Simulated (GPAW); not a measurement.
**CuI (Cmcm): the Cu K absorption edge**

Aim: the near-edge shape at the Cu K edge of CuI (Cmcm), and what the core hole does to it.

Main program and level: GPAW 26.7.0; X-ray absorption from dipole matrix elements to empty bands, plane-wave PAW LDA.

## 1. Set-up

The structure is orthorhombic, space group Cmcm (No. 63). Conventional cell: a = 7.466 Å, b = 7.422 Å, c = 4.307 Å, α = 90.00°, β = 90.00°, γ = 90.00°. Nearest to I lie 3 Cu at 2.58 to 2.59 Å. Nearest to Cu lie 2 Cu at 2.46 Å and 3 I at 2.58 to 2.59 Å. Farther neighbours and most contacts between anions are not listed.

## 2. The field without a hole

A plain self-consistent run shows whether there is a gap, which decides the set-up of the core-hole run.

Contents of scf.py:

```python
import numpy as np
from ase import Atoms
from ase.parallel import parprint, paropen
from gpaw import GPAW, PW, FermiDirac, Mixer, MixerDif, setup_paths
from gpaw.test import gen
setup_paths.insert(0, '.')
gen('Cu', name='nch1s', xcname='LDA', corehole=(1, 0, 0), write_xml=True)
from gpaw.mpi import world
world.barrier()

atoms = Atoms('I2Cu2',
    cell=[[3.73316759, -3.71108637, 0],
     [3.73316759, 3.71108637, 0],
     [0, 0, 4.30699767]],
    scaled_positions=[[0.22995732, 0.77004268, 0.25],
     [0.77004268, 0.22995732, 0.75],
     [0.57956117, 0.42043883, 0.25],
     [0.42043883, 0.57956117, 0.75]],
    pbc=True)
atoms.calc = calc = GPAW(legacy_gpaw=True, mode=PW(430), xc='LDA', setups={2: 'nch1s'},
    kpts={'size': (5, 5, 6), 'gamma': True}, occupations=FermiDirac(0.05),
    charge=0, mixer=Mixer(0.1, 5, 50), maxiter=150,
    convergence={'density': 0.0001}, txt='scf.txt')
energy = atoms.get_potential_energy() + calc.get_reference_energy()
ef = calc.get_fermi_level()
out = dict(energy=energy, fermi=ef, forces=atoms.get_forces().tolist())
parprint(f'all-electron energy {energy:.4f} eV, Fermi level {ef:.4f} eV')
ev = np.array([[calc.get_eigenvalues(k, s) for k in range(len(calc.get_ibz_k_points()))] for s in range(calc.get_number_of_spins())])
out['homo'], out['lumo'], out['counts'] = ev[ev < ef].max(), ev[ev > ef].min(), sorted(set((ev < ef).sum((0, 2)).tolist()))
out['filled'] = (ev[:, 0] < ef).sum(1).tolist()
import json
with paropen('out.json', 'w') as f:
    json.dump(out, f)
```

The run is started by

```bash
$ OMP_NUM_THREADS=1 mpirun -n 4 gpaw python scf.py
```

Numbers of over 12 decimals in the logs are rounded to 6 here.

Log:

```text
Input parameters:
  convergence: {density: 0.0001}
  kpts: {gamma: True,
         size: (5, 5, 6)}
  maxiter: 150
  mixer: {backend: pulay,
          beta: 0.1,
          method: separate,
          nmaxold: 5,
          weight: 50}
  mode: {ecut: 430.0,
         name: pw}
  occupations: {fixmagmom: False,
                name: fermi-dirac,
                width: 0.05}
  setups: {2: nch1s}

Initialize ...

[... PAW data sets ...]

Reference energy: -476669.164557  # eV

Spin-paired calculation

[... convergence settings ...]
Symmetries present (total): 2
  [... symmetry matrices ...]

150 k-points: 5 x 5 x 6 Monkhorst-Pack grid + [0.000000,0.000000,1/12]
48 k-points in the irreducible part of the Brillouin zone
       k-points in crystal coordinates                weights
   0:     0.00000000    0.00000000    0.00000000          1/150
   1:     0.00000000    0.00000000    0.16666667          2/150
   2:     0.00000000    0.00000000    0.33333333          2/150
   3:     0.00000000    0.00000000    0.50000000          1/150
   4:     0.20000000   -0.20000000   -0.33333333          2/150
   5:     0.20000000   -0.20000000   -0.16666667          2/150
   6:     0.20000000   -0.20000000    0.00000000          2/150
   7:     0.20000000   -0.20000000    0.16666667          2/150
   8:     0.20000000   -0.20000000    0.33333333          2/150
   9:     0.20000000   -0.20000000    0.50000000          2/150
          ...
  47:     0.40000000    0.40000000    0.50000000          2/150

Wave functions: Plane wave expansion
  Cutoff energy: 430.000 eV
  Number of coefficients (min, max): 2382, 2439
  Pulay-stress correction: 0.000000 eV/Ang^3 (de/decut=0.000000)
  Using FFTW library
  Wavefunction extrapolation:
    Improved wavefunction reuse through dual PAW basis

Occupation numbers: Fermi-Dirac:
  width: 0.0500  # eV

Eigensolver
   Davidson(niter=2)

Densities:
  Coarse grid: 27*27*21 grid
  Fine grid: 54*54*42 grid
  Total Charge: 0.000000

Density mixing:
  Method: separate
  Backend: pulay
  Linear mixing parameter: 0.1
  old densities: 5
  Width of damping distribution: 1.1
  Damping of long wavelength oscillations: 50

[... Hamiltonian set-up ...]
Number of atoms: 4
Number of atomic orbitals: 26
Number of bands in calculation: 26
Number of valence electrons: 36
Bands to converge: occupied

... initialized

Initializing position-dependent things.

Density initialized from atomic densities
Creating initial wave functions:
  26 bands from LCAO basis set

         Cu
       I
          I
        Cu

Atomic positions and initial magnetic moments

Positions:
   0 I      3.733168    2.004303    1.076749    ( 0.0000,  0.0000,  0.0000)
   1 I      3.733168   -2.004303    3.230248    ( 0.0000,  0.0000,  0.0000)
   2 Cu     3.733168   -0.590517    1.076749    ( 0.0000,  0.0000,  0.0000)
   3 Cu     3.733168    0.590517    3.230248    ( 0.0000,  0.0000,  0.0000)

Unit cell:
           periodic     x           y           z      points  spacing
  1. axis:    yes    3.733168   -3.711086    0.000000    27     0.1950
  2. axis:    yes    3.733168    3.711086    0.000000    27     0.1950
  3. axis:    yes    0.000000    0.000000    4.306998    21     0.2051

  Lengths:   5.263906   5.263906   4.306998
  Angles:   90.000000  90.000000  89.660098

Effective grid spacing dv^(1/3) = 0.1983

iter:   1   -13.881053
iter:   2   -13.443615   -1.59  -1.42
iter:   3   -13.231912   -1.13  -1.50
iter:   4   -13.214935   -2.22  -1.66
iter:   5   -13.178888   -2.34  -1.73
iter:   6   -13.210581   -1.85  -2.28
iter:   7   -13.169209   -2.53  -2.27
iter:   8   -13.167453   -3.16  -2.85
iter:   9   -13.168052c  -4.14  -3.21
iter:  10   -13.167450c  -4.02  -3.16
iter:  11   -13.167458c  -5.40  -3.93
iter:  12   -13.167452c  -5.87  -3.89
iter:  13   -13.167452c  -6.77  -4.03c
iter:  14   -13.167452c  -7.31  -4.23c
iter:  15   -13.167452c  -7.73c -4.32c

Converged after 15 iterations.

Dipole moment: (-0.000000, 0.000000, 0.000000) |e|*Ang

Energy contributions relative to reference atoms: (reference = -476669.164557)

Kinetic:         -4.794549
Potential:       +1.882149
External:        +0.000000
XC:             -10.427347
Entropy (-ST):   -0.000003
Local:           +0.172296
SIC:             +0.000000
--------------------------
Free energy:    -13.167453
Extrapolated:   -13.167452

Showing only first 2 kpts
 Kpt  Band  Eigenvalues  Occupancy
  0    16      2.57692    2.00000
  0    17      3.51231    1.99974
  0    18      4.37521    0.00048
  0    19      5.16301    0.00000

  1    16      2.44769    2.00000
  1    17      2.81573    2.00000
  1    18      5.10170    0.00000
  1    19      5.38573    0.00000

Fermi level: 3.95882

Gap: 0.863 eV
Transition (v -> c):
  (s=0, k=0, n=17, [0.00, 0.00, 0.00]) -> (s=0, k=0, n=18, [0.00, 0.00, 0.00])
No difference between direct/indirect transitions

Forces in eV/Ang:
  0 I     0.00000   -0.25140   -0.00000
  1 I     0.00000    0.25140    0.00000
  2 Cu    0.00000    0.02704   -0.00017
  3 Cu    0.00000   -0.02704    0.00017
Scalar-relativistic atomic LDA calculation for Cu (Copper, Z=29)
Core hole in 1s state (1s occupation: 2.0)
600 radial gridpoints.
|------------------------------------------------|
|------------------------------------------------|
[... the atom generator's iteration count ...]

Energy contributions:
-------------------------
Kinetic:    +1675.285700
XC:           -64.895881
Potential:  -3262.312180
-------------------------
Total:      -1651.922361

state      eigenvalue         ekin         rmax
-----------------------------------------------
1s^2.0 :  -324.467727   418.664247        0.034
2s^2.0 :   -38.956231    78.634526        0.197
2p^6.0 :   -33.679353    76.825479        0.158
3s^2.0 :    -4.193271    17.288793        0.614
3p^6.0 :    -2.647366    15.189343        0.619
3d^10.0:    -0.195673     9.285239        0.600
4s^1.0 :    -0.178486     1.169252        2.257
4p^0.0 :    -0.028757     0.396770        3.504
-----------------------------------------------
(units: Bohr and Hartree)

Generating PAW setup
Kinetic energy of the core from tauc = 1596.294566
Cutoffs:
rc(s)=2.200
rc(p)=2.200
rc(d)=2.000
rc(vbar)=1.800
rc(comp)=2.000
rc(nct)=2.200

Kinetic energy of the core states: 1581.264061
Charge: 0.0
Core electrons: 18.0
Valence electrons: 11.0
Pseudo-core charge: 0.387458
Shape function alpha=2.500
Pseudo-electron charge 4.216968
state    eigenvalue         norm
--------------------------------
4s(1) :    -0.178486     1.057125
*s    :     0.821514
4p(0) :    -0.028757     1.001617
*p    :     0.971243
3d(10):    -0.195673     0.277238
*d    :     0.804327
--------------------------------

Diagonalizing with gridspacing h=0.050

state   all-electron     PAW
-------------------------------
4s:      -0.178486    -0.178572
4p:      -0.028757    -0.028678
3d:      -0.195673    -0.196155
*f:                    0.071609
-------------------------------
all-electron energy -476682.3320 eV, Fermi level 3.9588 eV
```

Run time: 17 s. Hardware: 4 MPI ranks of Arm Neoverse V2, shared host; peak memory 0.2 GiB.

The mesh shows a gap of 0.86 eV, so the hole is first treated in a charged cell, without the excited electron.

## 3. Spectrum without a core hole, Cu atom 3

Without a hole the spectrum is the empty density of states of the right symmetry on the absorber, weighted by matrix elements. It needs only the small cell and serves as the baseline. The data set with a hole of occupation 0 only carries the core orbital.

The absorber has 2 Cu at 2.46 Å, 2 I at 2.58 Å and 1 I at 2.59 Å (5-fold, site symmetry m2m).

Contents of xas.py:

```python
import numpy as np
from ase import Atoms
from ase.parallel import parprint, paropen
from gpaw import GPAW, PW, FermiDirac, Mixer, MixerDif, setup_paths
from gpaw.test import gen
setup_paths.insert(0, '.')
gen('Cu', name='nch1s', xcname='LDA', corehole=(1, 0, 0), write_xml=True)
from gpaw.mpi import world
world.barrier()

atoms = Atoms('I2Cu2',
    cell=[[3.73316759, -3.71108637, 0],
     [3.73316759, 3.71108637, 0],
     [0, 0, 4.30699767]],
    scaled_positions=[[0.22995732, 0.77004268, 0.25],
     [0.77004268, 0.22995732, 0.75],
     [0.57956117, 0.42043883, 0.25],
     [0.42043883, 0.57956117, 0.75]],
    pbc=True)
atoms.calc = calc = GPAW(legacy_gpaw=True, mode=PW(430), xc='LDA', setups={2: 'nch1s'},
    kpts={'size': (5, 5, 6), 'gamma': True}, occupations=FermiDirac(0.02),
    charge=0, mixer=Mixer(0.1, 5, 50), maxiter=150,
    convergence={'density': 0.0001}, txt='scf.txt')
energy = atoms.get_potential_energy() + calc.get_reference_energy()
ef = calc.get_fermi_level()
out = dict(energy=energy, fermi=ef, forces=atoms.get_forces().tolist())
parprint(f'all-electron energy {energy:.4f} eV, Fermi level {ef:.4f} eV')
ev = np.array([[calc.get_eigenvalues(k, s) for k in range(len(calc.get_ibz_k_points()))] for s in range(calc.get_number_of_spins())])
out['homo'], out['lumo'], out['counts'] = ev[ev < ef].max(), ev[ev > ef].min(), sorted(set((ev < ef).sum((0, 2)).tolist()))
out['filled'] = (ev[:, 0] < ef).sum(1).tolist()

from ase.units import Ha
from gpaw.xas import dipole_matrix_elements
nb = int(calc.get_number_of_electrons() / 2) + 74
top, nb = nb, nb + 8 + nb // 12
nscf = calc.fixed_density(kpts={'size': (3, 3, 4), 'gamma': True}, nbands=nb,
    convergence={'bands': top, 'eigenstates': 1e-5}, maxiter=60, txt='nscf.txt')
cell = atoms.cell.array
ops = [cell.T @ U.T @ np.linalg.inv(cell.T) for U in nscf.wfs.kd.symmetry.op_scc]
filled = [18]  # bands filled in the ground state, by spin
E = np.arange(-25, 34, 0.1)
fwhm = np.interp(E, [4, 25], [1.55, 3.5])
Y, X, zero, highest = 0, 0, 1e9, 1e9
for spin in range(nscf.get_number_of_spins()):
    wfs = nscf.wfs
    A = dipole_matrix_elements(wfs.setups[2])
    eps = np.zeros((wfs.kd.nibzkpts, nb))
    d = np.zeros((3, A.shape[1], wfs.kd.nibzkpts, nb), complex)
    for kpt in wfs.kpt_u:
        if kpt.s == spin and 2 in kpt.P_ani:
            eps[kpt.k] = kpt.eps_n * Ha
            d[:, :, kpt.k] = (kpt.weight * wfs.nspins / 2) ** 0.5 * np.inner(A, kpt.P_ani[2])
    world.sum(eps)
    world.sum(d)
    T = np.einsum('amkn,bmkn->abkn', d, d.conj()).real
    T = sum(np.einsum('ai,ijkn,bj->abkn', R, T, R) for R in ops) / len(ops)
    empty = np.ones_like(eps, bool) & (np.arange(nb) >= filled[spin])
    zero, highest = min(zero, eps[empty].min()), min(highest, eps[:, top - 1].min())
    lines = [(eps, T, empty)] if spin == 0 else lines + [(eps, T, empty)]
for eps, T, empty in lines:
    f = np.einsum('aakn->akn', T).reshape(3, -1)
    x = eps.ravel() - zero
    w = np.interp(x, E, fwhm) / 2.35482
    g = np.exp(-0.5 * ((E[:, None] - x) / w) ** 2) / (w * (2 * np.pi) ** 0.5)
    Y = Y + (f * empty.ravel()) @ g.T
    X = X + (f * ~empty.ravel()) @ g.T
out.update(E=E.round(2).tolist(), xas=Y.tolist(), xes=X.tolist(), zero=zero, valid=highest - zero, nk=len(eps), nb=nb)
for i in range(0, len(E), 10):
    parprint(f'{E[i]:7.2f}', *(f'{v:10.3e}' for v in Y[:, i]))
import json
with paropen('out.json', 'w') as f:
    json.dump(out, f)
```

The run is started by

```bash
$ OMP_NUM_THREADS=1 mpirun -n 4 gpaw python xas.py
```

Log:

```text
Input parameters:
  convergence: {density: 0.0001}
  kpts: {gamma: True,
         size: (5, 5, 6)}
  maxiter: 150
  mixer: {backend: pulay,
          beta: 0.1,
          method: separate,
          nmaxold: 5,
          weight: 50}
  mode: {ecut: 430.0,
         name: pw}
  occupations: {fixmagmom: False,
                name: fermi-dirac,
                width: 0.02}
  setups: {2: nch1s}

Initialize ...

[...]
*d    :     0.804327
--------------------------------

Diagonalizing with gridspacing h=0.050

state   all-electron     PAW
-------------------------------
4s:      -0.178486    -0.178572
4p:      -0.028757    -0.028678
3d:      -0.195673    -0.196155
*f:                    0.071609
-------------------------------
all-electron energy -476682.3320 eV, Fermi level 3.9657 eV
[...]
32.00  1.873e-07  1.702e-07  1.758e-07
  33.00  1.819e-07  1.605e-07  1.673e-07
[key lines of the parts left out:]
Converged after 15 iterations.
Dipole moment: (-0.000000, 0.000000, 0.000000) |e|*Ang
Free energy:    -13.167453
Fermi level: 3.96567
```

The job ended after 32 s (4 MPI ranks; peak memory 0.25 GiB; 2.1 min of CPU time).

The Cu K spectrum, Cu atom 3, no core hole (energy from the lowest empty level; intensity scaled to a mean of 1 over the first 20 eV; polarised curves are means over the symmetry-equivalent atoms):

```tsv
E (eV)	isotropic	ε ∥ x	ε ∥ y	ε ∥ z
-2.0	0.00	0.00	0.00	0.00
-1.5	0.00	0.00	0.00	0.00
-1.0	0.00	0.00	0.00	0.00
-0.5	0.01	0.01	0.00	0.00
0.0	0.03	0.06	0.01	0.01
0.5	0.11	0.21	0.06	0.06
1.0	0.26	0.48	0.14	0.15
1.5	0.44	0.87	0.21	0.24
2.0	0.63	1.34	0.25	0.31
2.5	0.87	1.84	0.34	0.42
3.0	1.10	2.10	0.56	0.63
3.5	1.21	1.79	0.81	1.02
4.0	1.21	1.22	0.95	1.46
4.5	1.15	0.86	1.07	1.53
5.0	1.05	0.75	1.24	1.15
5.5	0.94	0.73	1.38	0.69
6.0	0.88	0.74	1.41	0.49
6.5	0.91	0.82	1.36	0.54
7.0	0.97	0.97	1.29	0.66
7.5	1.02	1.07	1.21	0.77
8.0	1.04	1.11	1.17	0.85
8.5	1.07	1.15	1.14	0.93
9.0	1.13	1.21	1.12	1.06
9.5	1.23	1.22	1.17	1.31
10.0	1.34	1.15	1.28	1.60
10.5	1.38	1.06	1.35	1.74
11.0	1.30	0.99	1.28	1.62
11.5	1.11	0.94	1.10	1.28
12.0	0.92	0.90	0.92	0.94
12.5	0.83	0.89	0.85	0.75
13.0	0.85	0.93	0.91	0.72
13.5	0.97	1.02	1.05	0.82
14.0	1.11	1.13	1.21	1.00
14.5	1.24	1.21	1.33	1.20
15.0	1.33	1.24	1.37	1.38
15.5	1.36	1.24	1.36	1.50
16.0	1.35	1.22	1.30	1.52
16.5	1.28	1.18	1.21	1.44
17.0	1.17	1.11	1.12	1.29
17.5	1.05	1.03	1.02	1.11
18.0	0.95	0.95	0.95	0.94
18.5	0.88	0.90	0.91	0.81
19.0	0.84	0.90	0.89	0.74
19.5	0.86	0.95	0.89	0.73
20.0	0.90	1.03	0.90	0.78
20.5	0.99	1.12	0.93	0.91
21.0	1.09	1.21	0.97	1.09
21.5	1.20	1.26	1.03	1.30
22.0	1.28	1.28	1.08	1.47
22.5	1.31	1.24	1.12	1.56
23.0	1.29	1.18	1.13	1.55
23.5	1.21	1.09	1.10	1.44
24.0	1.11	1.00	1.05	1.27
24.5	0.99	0.92	0.99	1.07
25.0	0.90	0.86	0.94	0.88
25.5	0.83	0.83	0.91	0.75
26.0	0.80	0.82	0.91	0.67
26.5	0.81	0.84	0.91	0.67
27.0	0.84	0.87	0.92	0.72
27.5	0.89	0.92	0.94	0.82
28.0	0.96	0.98	0.96	0.94
28.5	1.03	1.04	0.99	1.05
29.0	1.08	1.09	1.03	1.14
29.5	1.12	1.11	1.06	1.18
30.0	1.13	1.12	1.08	1.19
30.5	1.11	1.11	1.08	1.16
31.0	1.08	1.10	1.05	1.10
31.5	1.05	1.08	1.01	1.05
32.0	1.02	1.07	0.97	1.00
```

Main maxima below 30 eV (height): 3.8 eV (1.22), 10.4 eV (1.39), 15.6 eV (1.37) and 22.6 eV (1.31). A K edge sees empty p states on the absorber.

The same matrix elements for filled bands give the Cu K emission of Cu atom 3 (ground-state approximation; energy from the lowest empty level, largest value 1):

```tsv
E (eV)	emission
-24.00	0.00
-23.25	0.00
-22.50	0.00
-21.75	0.00
-21.00	0.00
-20.25	0.00
-19.50	0.00
-18.75	0.00
-18.00	0.00
-17.25	0.00
-16.50	0.00
-15.75	0.01
-15.00	0.09
-14.25	0.18
-13.50	0.11
-12.75	0.02
-12.00	0.00
-11.25	0.00
-10.50	0.00
-9.75	0.00
-9.00	0.00
-8.25	0.01
-7.50	0.05
-6.75	0.22
-6.00	0.53
-5.25	0.93
-4.50	0.96
-3.75	0.88
-3.00	0.75
-2.25	0.48
-1.50	0.22
-0.75	0.05
0.00	0.00
0.75	0.00
1.50	0.00
2.25	0.00
3.00	0.00
```

Emission maxima: -14.2 eV (0.18) and -4.8 eV (1.00).

## 4. Supercell without a hole, the energy reference

The photon energy needs a difference of total energies, so the cell and mesh of the coming hole run are first run without a hole.

Edit scf.py of step 2 so:

```diff
@@ -10,13 +10,17 @@
 
-atoms = Atoms('I2Cu2',
-    cell=[[3.73316759, -3.71108637, 0],
-     [3.73316759, 3.71108637, 0],
-     [0, 0, 4.30699767]],
-    scaled_positions=[[0.22995732, 0.77004268, 0.25],
-     [0.77004268, 0.22995732, 0.75],
-     [0.57956117, 0.42043883, 0.25],
-     [0.42043883, 0.57956117, 0.75]],
+atoms = Atoms('I4Cu4',
+    cell=[[3.73316759, -3.71108637, 4.30699767],
+     [3.73316759, 3.71108637, 4.30699767],
+     [-3.73316759, 3.71108637, 4.30699767]],
+    scaled_positions=[[0.85495732, 0.77004268, 0.625],
+     [0.35495732, 0.77004268, 0.125],
+     [0.64504268, 0.22995732, 0.875],
+     [0.14504268, 0.22995732, 0.375],
+     [0.20456117, 0.42043883, 0.625],
+     [0.70456117, 0.42043883, 0.125],
+     [0.29543883, 0.57956117, 0.875],
+     [0.79543883, 0.57956117, 0.375]],
     pbc=True)
-atoms.calc = calc = GPAW(legacy_gpaw=True, mode=PW(430), xc='LDA', setups={2: 'nch1s'},
-    kpts={'size': (5, 5, 6), 'gamma': True}, occupations=FermiDirac(0.05),
+atoms.calc = calc = GPAW(legacy_gpaw=True, mode=PW(430), xc='LDA', setups={4: 'nch1s'},
+    kpts={'size': (3, 3, 3), 'gamma': True}, occupations=FermiDirac(0.02),
     charge=0, mixer=Mixer(0.1, 5, 50), maxiter=150,
```

The run is started by

```bash
$ OMP_NUM_THREADS=1 mpirun -n 4 gpaw python scf.py
```

Log:

```text
Input parameters:
  convergence: {density: 0.0001}
  kpts: {gamma: True,
         size: (3, 3, 3)}
  maxiter: 150
  mixer: {backend: pulay,
          beta: 0.1,
          method: separate,
          nmaxold: 5,
          weight: 50}
  mode: {ecut: 430.0,
         name: pw}
  occupations: {fixmagmom: False,
                name: fermi-dirac,
                width: 0.02}
  setups: {4: nch1s}

Initialize ...

[...]
*s    :     0.821514
4p(0) :    -0.028757     1.001617
*p    :     0.971243
3d(10):    -0.195673     0.277238
*d    :     0.804327
--------------------------------

Diagonalizing with gridspacing h=0.050

state   all-electron     PAW
-------------------------------
4s:      -0.178486    -0.178572
4p:      -0.028757    -0.028678
3d:      -0.195673    -0.196155
*f:                    0.071609
-------------------------------
all-electron energy -953364.6615 eV, Fermi level 3.9427 eV
[key lines of the parts left out:]
Converged after 17 iterations.
Dipole moment: (0.000000, -0.000000, 0.000000) |e|*Ang
Free energy:    -26.332344
Fermi level: 3.94273
```

Wall time 21 s (4 MPI ranks); peak memory 0.22 GiB; 85 s of CPU time.

Reference energy: -953364.662 eV with the cores included.

[end of part 1 of 3]

[Banner, clock and machine lines of the logs are left out without a mark of their own.]

[Logs are printed without paths, hosts, clocks, repeated set-up lines and the standing remarks that a program may print on its own settings, such as how far it seeks lower states.]

[Hosts, paths, dates, database ids (printed as entryN), source tags and the programs' standing remarks are cut or masked in the printed files.]

[Lists of maxima count a maximum above −3 eV only where it reaches 4 % of the highest in the window and stands out from its surroundings by 2 % of it (1.5 % where it reaches 55 %); shoulders and weaker maxima are passed over, and of the rest the first, up to two pre-edge ones and the few strongest are named.]
